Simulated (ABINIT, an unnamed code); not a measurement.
# How the form of the self-energy moves the gap of BaF2 (Frankdicksonite)

How much does the gap of BaF2 (Frankdicksonite) depend on the approximation to the self-energy?

Calculated with ABINIT 10.8.3; LDA and many-body steps on it, plane waves.

### Step 1. The starting structure

It takes space group Fm-3m (No. 225, cubic). Conventional cell: a = 6.200 Å, b = 6.200 Å, c = 6.200 Å, α = 90.00°, β = 90.00°, γ = 90.00°. Nearest to Ba lie 8 F at 2.68 Å. F has 4 Ba at 2.68 Å nearest. Farther neighbours and most contacts between anions are not listed.

The cell and positions come from the Crystallography Open Database and are kept as given unless a step says otherwise. Spin-orbit coupling is left out unless a step names it.

### Step 2. Empty states on the mesh, 4×4×4 mesh, 155 bands

This step: ABINIT 10.8.3; DFT, LDA, plane waves, norm-conserving pseudopotentials.

The sums over transitions need many empty states on a uniform mesh; this step solves for them.

run.abi

```
acell 3*1.0 Angstrom
rprim 
  0.000000000000 3.100050000000 3.100050000000
  3.100050000000 0.000000000000 3.100050000000
  3.100050000000 3.100050000000 0.000000000000
ntypat 2
znucl 56 9
natom 3
typat 1 2 2
xred 
  0.000000000000 0.000000000000 0.000000000000
  0.250000000000 0.250000000000 0.250000000000
  0.750000000000 0.750000000000 0.750000000000
pp_dirpath "pseudos"
pseudos "Ba.upf, F.upf"
ecut 36
ngkpt 4 4 4
nshiftk 1
shiftk 0 0 0
kptopt 1
chksymbreak 0
irdden 1
istwfk *1
nband 155
prtvol 0
optdriver 6
gwr_task "HDIAGO"
paral_kgb 0
occopt 1
indata_prefix "in"
outdata_prefix "out"
tmpdata_prefix "tmp"
```

Command:

```
$ OMP_NUM_THREADS=1 mpirun -n 4 abinit run.abi > log
```

The log of the run:

```text
.Version 10.8.3 of ABINIT. v10.8.2 released Aug 2026.

 Symmetries : space group Fm -3 m (#225); Bravais cF (face-center cubic)
[... echo of the input left out ...]
== DATASET  1 ==================================================================
-   mpi_nproc: 4, omp_nthreads: 1 (-1 if OMP is not activated)

--- !DatasetInfo
iteration_state: {dtset: 1, }
dimensions: {natom: 3, nkpt: 8, mband: 155, nsppol: 1, nspinor: 1, nspden: 1, mpw: 4184, }
cutoff_energies: {ecut:  36.0, pawecutdg:  -1.0, }
[...]
Indirect band gap semiconductor
 Fundamental gap:     6.433 (eV)
   VBM:     0.362 (eV) at k: [-2.5000E-01,  2.5000E-01,  0.0000E+00]
   CBM:     6.795 (eV) at k: [ 0.0000E+00,  0.0000E+00,  0.0000E+00]
 Direct gap:         6.526 (eV) at k: [ 0.0000E+00,  0.0000E+00,  0.0000E+00]

== END DATASET(S) ==============================================================
================================================================================

 -outvars: echo values of variables after computation  --------
           etotal      0.0000000000E+00
            nband         155
             nkpt           8
          spgroup         225
 [... the other variables as echoed above ...]

 Calculation completed.
```

The job ended after 85 s (4 MPI ranks of Arm Neoverse V2, shared host; peak memory 3.9 GiB; 5.7 min of CPU time).

Numbers from this step:

- gap: 6.433 eV
- k of the valence top: -0.25, 0.25, 0
- k of the conduction bottom: 0, 0, 0
- least direct gap: 6.526 eV
- k points computed: 8
- lowest point of the top converged band, above the valence top: 94.5661 eV

On this mesh the gap is 6.433 eV.

The density comes from a self-consistent run that is not shown.

### Step 3. Screening, 4×4×4 mesh, 67 bands, screening to 114.3 eV

The RPA dielectric matrix is built and inverted for each q.

This step: RPA screening on LDA, plane waves, norm-conserving pseudopotentials.

run.abi: that of step 2 with these lines changed.

```diff
@@ -21,10 +21,11 @@
 chksymbreak 0
-irdden 1
 istwfk *1
-nband 155
-prtvol 0
-optdriver 6
-gwr_task "HDIAGO"
-paral_kgb 0
 occopt 1
+irdwfk 1
+optdriver 3
+nband 67
+ecuteps 4.2
+inclvkb 2
+awtr 1
+symchi 1
 indata_prefix "in"
```

The log of the run:

```text
.Version 10.8.3 of ABINIT. v10.8.2 released Aug 2026.

 Symmetries : space group Fm -3 m (#225); Bravais cF (face-center cubic)
[... echo of the input left out ...]
== DATASET  1 ==================================================================
-   mpi_nproc: 4, omp_nthreads: 1 (-1 if OMP is not activated)

--- !DatasetInfo
iteration_state: {dtset: 1, }
dimensions: {natom: 3, nkpt: 8, mband: 67, nsppol: 1, nspinor: 1, nspden: 1, mpw: 4184, }
cutoff_energies: {ecut:  36.0, pawecutdg:  -1.0, }
electrons: {nelect:   2.40000000E+01, charge:   0.00000000E+00, occopt:   1.00000000E+00, tsmear:   1.00000000E-02, }

 SCREENING: Calculation of the susceptibility and dielectric matrices

 Based on a program developped by R.W. Godby, V. Olevano, G. Onida, and L. Reining.
 Incorporated in ABINIT by V. Olevano, G.-M. Rignanese, and M. Torrent.
.Using double precision arithmetic ; gwpc =  8

[... cell and pseudopotentials left out ...]
--------------------------------------------------------------------------------

 ==== K-mesh for the wavefunctions ====
 Number of points in the irreducible wedge :     8
[... list of points left out ...]
 Together with 48 symmetry operations and time-reversal symmetry
 yields    64 points in the full Brillouin Zone.

 ==== Q-mesh for the screening function ====
 Number of points in the irreducible wedge :     8
[... list of points left out ...]
 Together with 48 symmetry operations and time-reversal symmetry
 yields    64 points in the full Brillouin Zone.

 setmesh: FFT mesh size selected  =    30x   30x   30
          total number of points  =        27000

 vcoul_init : cutoff-mode = AUXILIARY_FUNCTION
 q-points for optical limit:   1
     1)      0.000010    0.000020    0.000030

- screening: taking advantage of time-reversal symmetry
- Maximum band index for partially occupied states nbvw = 12
- Remaining bands to be divided among processors   nbcw = 55
- Number of bands treated by each node ~13

 Number of electrons calculated from density =   24.0000; Expected =   24.0000
 average of density, n =  0.059687
 r_s =    1.5874
 omega_plasma =   23.5665 [eV]

 calculating chi0 at frequencies [eV] :
  1    0.000000E+00    0.000000E+00
  2    0.000000E+00    2.356649E+01

--------------------------------------------------------------------------------
  q-point number  1        q = ( 0.000000, 0.000000, 0.000000) [r.l.u.]
--------------------------------------------------------------------------------
[... chi0 elements left out ...]
 For q-point:  0.000010 0.000020 0.000030
  dielectric constant =   2.3053
  dielectric constant without local fields =   2.5649

  Average fulfillment of the sum rule on Im[epsilon] for q-point    1 :     52.78  [%]
[... wings left out ...]
  q-point number  2        q = ( 0.250000, 0.000000, 0.000000) [r.l.u.]
--------------------------------------------------------------------------------
[... chi0 elements left out ...]
  Average fulfillment of the sum rule on Im[epsilon] for q-point    2 :     67.39  [%]

 [... 6 further q-points ...]
```

It took 14 s on 4 MPI ranks; peak memory 0.78 GiB.

Numbers from this step:

* ε∞ with local fields, on this mesh, along the program's q direction: 2.305
* the same without local fields: 2.565
* plasma frequency: 23.57 eV
* plane waves in the screening matrix: 169

Local fields lower ε∞ by 10 %.

### Step 4. G0W0, Godby-Needs plasmon pole

The self-energy is evaluated for the states that the input lists, and the levels follow from it, in one-shot runs by the linearised quasiparticle equation.

This step: G0W0 on LDA, plane waves, norm-conserving pseudopotentials.

run.abi: that of step 3 with these lines changed.

```diff
@@ -24,8 +24,17 @@
 irdwfk 1
-optdriver 3
+optdriver 4
 nband 67
+gwcalctyp 0
+ecutsigx 36
+symsigma 1
+nkptgw 2
+kptgw 
+  -0.2500000000 0.2500000000 0.0000000000
+  0.0000000000 0.0000000000 0.0000000000
+bdgw 
+  11 14
+  10 15
 ecuteps 4.2
-inclvkb 2
-awtr 1
-symchi 1
+irdscr 1
+ppmodel 1
 indata_prefix "in"
```

The log of the run:

```text
.Version 10.8.3 of ABINIT. v10.8.2 released Aug 2026.

 Symmetries : space group Fm -3 m (#225); Bravais cF (face-center cubic)
[... echo of the input left out ...]
== DATASET  1 ==================================================================
-   mpi_nproc: 4, omp_nthreads: 1 (-1 if OMP is not activated)

--- !DatasetInfo
iteration_state: {dtset: 1, }
dimensions: {natom: 3, nkpt: 8, mband: 67, nsppol: 1, nspinor: 1, nspden: 1, mpw: 4184, }
cutoff_energies: {ecut:  36.0, pawecutdg:  -1.0, }
electrons: {nelect:   2.40000000E+01, charge:   0.00000000E+00, occopt:   1.00000000E+00, tsmear:   1.00000000E-02, }

 SIGMA: Calculation of the GW corrections

 Based on a program developped by R.W. Godby, V. Olevano, G. Onida, and L. Reining.
 Incorporated in ABINIT by V. Olevano, G.-M. Rignanese, and M. Torrent.
.Using double precision arithmetic ; gwpc =  8

[... cell and pseudopotentials left out ...]
--------------------------------------------------------------------------------

 ==== K-mesh for the wavefunctions ====
 Number of points in the irreducible wedge :     8
[... list of points left out ...]
 Together with 48 symmetry operations and time-reversal symmetry
 yields    64 points in the full Brillouin Zone.

 ==== Q-mesh for screening function ====
 Number of points in the irreducible wedge :     8
[... list of points left out ...]
 Together with 48 symmetry operations and time-reversal symmetry
 yields    64 points in the full Brillouin Zone.

 vcoul_init : cutoff-mode = AUXILIARY_FUNCTION
 q-points for optical limit:   1
     1)      0.000010    0.000020    0.000030
 setmesh: FFT mesh size selected  =    45x   45x   45
          total number of points  =        91125

 Number of electrons calculated from density =   24.0000; Expected =   24.0000
 average of density, n =  0.059687
 r_s =    1.5874
 omega_plasma =   23.5665 [eV]

 === KS Band Gaps ===
  >>>> For spin  1
   Minimum direct gap =   6.5262 [eV], located at k-point      :   0.0000  0.0000  0.0000
   Fundamental gap    =   6.4328 [eV], Top of valence bands at :  -0.2500  0.2500  0.0000
                                       Bottom of conduction at :   0.0000  0.0000  0.0000
 SIGMA fundamental parameters:
 PLASMON POLE MODEL  1
 number of plane-waves for SigmaX                 4111
 number of plane-waves for SigmaC and W            169
 number of plane-waves for wavefunctions          4111
 number of bands                                    67
 number of independent spin polarizations            1
 number of spinorial components                      1
 number of k-points in IBZ                           8
 number of q-points in IBZ                           8
 number of symmetry operations                      48
 number of k-points in BZ                           64
 number of q-points in BZ                           64
 number of frequencies for dSigma/dE                 9
 frequency step for dSigma/dE [eV]                0.25
 number of omega for Sigma on real axis              0
 max omega for Sigma on real axis  [eV]           0.00
 zcut for avoiding poles [eV]                     0.10

 EPSILON^-1 parameters (SCR file):
 dimension of the eps^-1 matrix on file            169
 dimension of the eps^-1 matrix used               169
 number of plane-waves for wavefunctions          4111
 number of bands                                    67
 number of q-points in IBZ                           8
 number of frequencies                               2
 number of real frequencies                          1
 number of imag frequencies                          1

 matrix elements of self-energy operator (all in [eV])

 Perturbative Calculation

--- !SelfEnergy_ee
iteration_state: {dtset: 1, }
kpoint     : [  -0.250,    0.250,    0.000, ]
spin       : 1
KS_gap     :    7.952
QP_gap     :   11.347
Delta_QP_KS:    3.394
data: !SigmaeeData |
     Band     E0 <VxcDFT>   SigX SigC(E0)      Z dSigC/dE  Sig(E)    E-E0       E
       11   0.027 -20.900 -28.314   5.099   0.796  -0.257 -22.742  -1.842  -1.816
       12   0.362 -21.879 -29.440   5.295   0.793  -0.262 -23.675  -1.796  -1.434
       13   8.314  -9.179  -4.586  -2.777   0.880  -0.136  -7.580   1.598   9.913
       14   9.478 -10.695  -5.439  -2.981   0.872  -0.147  -8.711   1.984  11.462

--- !SelfEnergy_ee
iteration_state: {dtset: 1, }
kpoint     : [   0.000,    0.000,    0.000, ]
spin       : 1
KS_gap     :    6.526
QP_gap     :    9.751
Delta_QP_KS:    3.225
data: !SigmaeeData |
     Band     E0 <VxcDFT>   SigX SigC(E0)      Z dSigC/dE  Sig(E)    E-E0       E
       10   0.269 -21.697 -29.313   5.323   0.792  -0.263 -23.513  -1.816  -1.548
       11   0.269 -21.697 -29.313   5.323   0.792  -0.263 -23.513  -1.816  -1.548
       12   0.269 -21.697 -29.313   5.323   0.792  -0.263 -23.513  -1.816  -1.548
       13   6.795  -8.260  -3.797  -2.878   0.889  -0.125  -6.851   1.409   8.203
       14   9.513 -10.139  -4.705  -3.137   0.877  -0.140  -8.124   2.015  11.528
       15   9.513 -10.139  -4.705  -3.137   0.877  -0.140  -8.124   2.015  11.528

== END DATASET(S) ==============================================================
================================================================================

 -outvars: echo values of variables after computation  --------
           etotal      0.0000000000E+00
            nband          67
             nkpt           8
          spgroup         225
 [... the other variables as echoed above ...]

 Calculation completed.
```

The job ended after 6.1 s (4 MPI ranks; peak memory 0.7 GiB; 24 s of CPU time).

Numbers from this step:

- G0W0 gap on the points computed: 9.637 eV
- starting gap on the mesh: 6.433 eV
- k of the valence top: -0.25, 0.25, 0
- k of the conduction bottom: 0, 0, 0
- Z at the valence top: 0.793
- Z at the conduction bottom: 0.889
- least direct G0W0 gap on the computed points: 9.751 eV

The gap on the mesh goes from 6.43 eV to 9.64 eV, a correction of +3.20 eV.

### Step 5. G0W0, von der Linden-Horsch plasmon pole

run.abi: that of step 4 with these lines changed.

```diff
@@ -38,3 +38,3 @@
 irdscr 1
-ppmodel 1
+ppmodel 3
 indata_prefix "in"
```

The log of the run:

```text
.Version 10.8.3 of ABINIT. v10.8.2 released Aug 2026.

 Symmetries : space group Fm -3 m (#225); Bravais cF (face-center cubic)
[... echo of the input left out ...]
== DATASET  1 ==================================================================
-   mpi_nproc: 4, omp_nthreads: 1 (-1 if OMP is not activated)

--- !DatasetInfo
iteration_state: {dtset: 1, }
dimensions: {natom: 3, nkpt: 8, mband: 67, nsppol: 1, nspinor: 1, nspden: 1, mpw: 4184, }
cutoff_energies: {ecut:  36.0, pawecutdg:  -1.0, }
electrons: {nelect:   2.40000000E+01, charge:   0.00000000E+00, occopt:   1.00000000E+00, tsmear:   1.00000000E-02, }

 SIGMA: Calculation of the GW corrections

 Based on a program developped by R.W. Godby, V. Olevano, G. Onida, and L. Reining.
 Incorporated in ABINIT by V. Olevano, G.-M. Rignanese, and M. Torrent.
.Using double precision arithmetic ; gwpc =  8

[... cell and pseudopotentials left out ...]
--------------------------------------------------------------------------------

 ==== K-mesh for the wavefunctions ====
 Number of points in the irreducible wedge :     8
[... list of points left out ...]
 Together with 48 symmetry operations and time-reversal symmetry
 yields    64 points in the full Brillouin Zone.

 ==== Q-mesh for screening function ====
 Number of points in the irreducible wedge :     8
[... list of points left out ...]
 Together with 48 symmetry operations and time-reversal symmetry
 yields    64 points in the full Brillouin Zone.

 vcoul_init : cutoff-mode = AUXILIARY_FUNCTION
 q-points for optical limit:   1
     1)      0.000010    0.000020    0.000030
 setmesh: FFT mesh size selected  =    45x   45x   45
          total number of points  =        91125

 Number of electrons calculated from density =   24.0000; Expected =   24.0000
[...]
number of omega for Sigma on real axis              0
 max omega for Sigma on real axis  [eV]           0.00
 zcut for avoiding poles [eV]                     0.10

 EPSILON^-1 parameters (SCR file):
 dimension of the eps^-1 matrix on file            169
 dimension of the eps^-1 matrix used               169
 number of plane-waves for wavefunctions          4111
 number of bands                                    67
 number of q-points in IBZ                           8
 number of frequencies                               2
 number of real frequencies                          1
 number of imag frequencies                          1

 matrix elements of self-energy operator (all in [eV])

 Perturbative Calculation

--- !SelfEnergy_ee
iteration_state: {dtset: 1, }
kpoint     : [  -0.250,    0.250,    0.000, ]
spin       : 1
KS_gap     :    7.952
QP_gap     :   11.557
Delta_QP_KS:    3.604
data: !SigmaeeData |
     Band     E0 <VxcDFT>   SigX SigC(E0)      Z dSigC/dE  Sig(E)    E-E0       E
       11   0.027 -20.900 -28.314   4.967   0.880  -0.136 -23.053  -2.153  -2.127
       12   0.362 -21.879 -29.440   5.199   0.878  -0.140 -23.952  -2.073  -1.711
       13   8.314  -9.179  -4.586  -2.929   0.921  -0.086  -7.647   1.532   9.846
[...]
--- !SelfEnergy_ee
iteration_state: {dtset: 1, }
kpoint     : [   0.000,    0.000,    0.000, ]
spin       : 1
KS_gap     :    6.526
QP_gap     :    9.922
Delta_QP_KS:    3.396
data: !SigmaeeData |
     Band     E0 <VxcDFT>   SigX SigC(E0)      Z dSigC/dE  Sig(E)    E-E0       E
[...]
14   9.513 -10.139  -4.705  -3.316   0.915  -0.093  -8.200   1.938  11.452
       15   9.513 -10.139  -4.705  -3.316   0.915  -0.093  -8.200   1.938  11.452

== END DATASET(S) ==============================================================
================================================================================

 -outvars: echo values of variables after computation  --------
           etotal      0.0000000000E+00
            nband          67
             nkpt           8
          spgroup         225
 [... the other variables as echoed above ...]

 Calculation completed.
```

Wall time 4.2 s (4 MPI ranks); peak memory 0.68 GiB; 17 s of CPU time.

This step gave:

* G0W0 gap on the points computed: 9.795 eV
* starting gap on the mesh: 6.433 eV
* k of the valence top: -0.25, 0.25, 0
* k of the conduction bottom: 0, 0, 0
* Z at the valence top: 0.878
* Z at the conduction bottom: 0.926
* least direct G0W0 gap on the computed points: 9.922 eV

Against G0W0 in ABINIT (4×4×4 mesh, 67 bands, screening to 114.3 eV, Godby-Needs plasmon pole), the gap moves by +0.158 eV.

### Step 6. G0W0, Hybertsen-Louie plasmon pole

run.abi: that of step 5 with these lines changed.

```diff
@@ -38,3 +38,3 @@
 irdscr 1
-ppmodel 3
+ppmodel 2
 indata_prefix "in"
```

The log of the run:

```text
.Version 10.8.3 of ABINIT. v10.8.2 released Aug 2026.

 Symmetries : space group Fm -3 m (#225); Bravais cF (face-center cubic)
[... echo of the input left out ...]
== DATASET  1 ==================================================================
-   mpi_nproc: 4, omp_nthreads: 1 (-1 if OMP is not activated)

--- !DatasetInfo
iteration_state: {dtset: 1, }
dimensions: {natom: 3, nkpt: 8, mband: 67, nsppol: 1, nspinor: 1, nspden: 1, mpw: 4184, }
cutoff_energies: {ecut:  36.0, pawecutdg:  -1.0, }
[...]
Band     E0 <VxcDFT>   SigX SigC(E0)      Z dSigC/dE  Sig(E)    E-E0       E
[...]
14   9.513 -10.139  -4.705  -3.248   0.902  -0.108  -8.167   1.972  11.485
       15   9.513 -10.139  -4.705  -3.248   0.902  -0.108  -8.167   1.972  11.485

== END DATASET(S) ==============================================================
================================================================================

 -outvars: echo values of variables after computation  --------
           etotal      0.0000000000E+00
            nband          67
             nkpt           8
          spgroup         225
 [... the other variables as echoed above ...]

 Calculation completed.
```

Wall time 6 s (4 MPI ranks); peak memory 0.69 GiB.

This step gave:

```yaml
g0w0_gap_on_the_points_computed: 10.30 eV
starting_gap_on_the_mesh: 6.433 eV
k_of_the_valence_top: -0.25, 0.25, 0
k_of_the_conduction_bottom: 0, 0, 0
least_direct_g0w0_gap_on_the_computed_points: 10.43 eV
```

Against G0W0 in ABINIT (4×4×4 mesh, 67 bands, screening to 114.3 eV, Godby-Needs plasmon pole), the gap moves by +0.664 eV.

(Part 1 of 2 ends here.)

[Paths, hosts, dates, memory and timing lines, banners, echoed tables and standing remarks are left out of the program output.]

[Logs are printed without paths, hosts, clocks, repeated set-up lines and the standing remarks that a program may print on its own settings, such as how far it seeks lower states.]

[Runs of the session that timed out or met a known fault of the program may be left out.]

[Hosts, paths, dates, database ids (printed as entryN), source tags and the programs' standing remarks are cut or masked in the printed files.]

[G0W0 gaps are taken among the corrected bands and points alone; a level outside them can change the order at an edge.]

[Where the unnamed code stands beside ABINIT at settings called matched, ABINIT's density can come from a denser mesh and the files from another edition; pairs whose starting gaps differed by over 0.03 eV were left out, so agreement reads better than it is.]
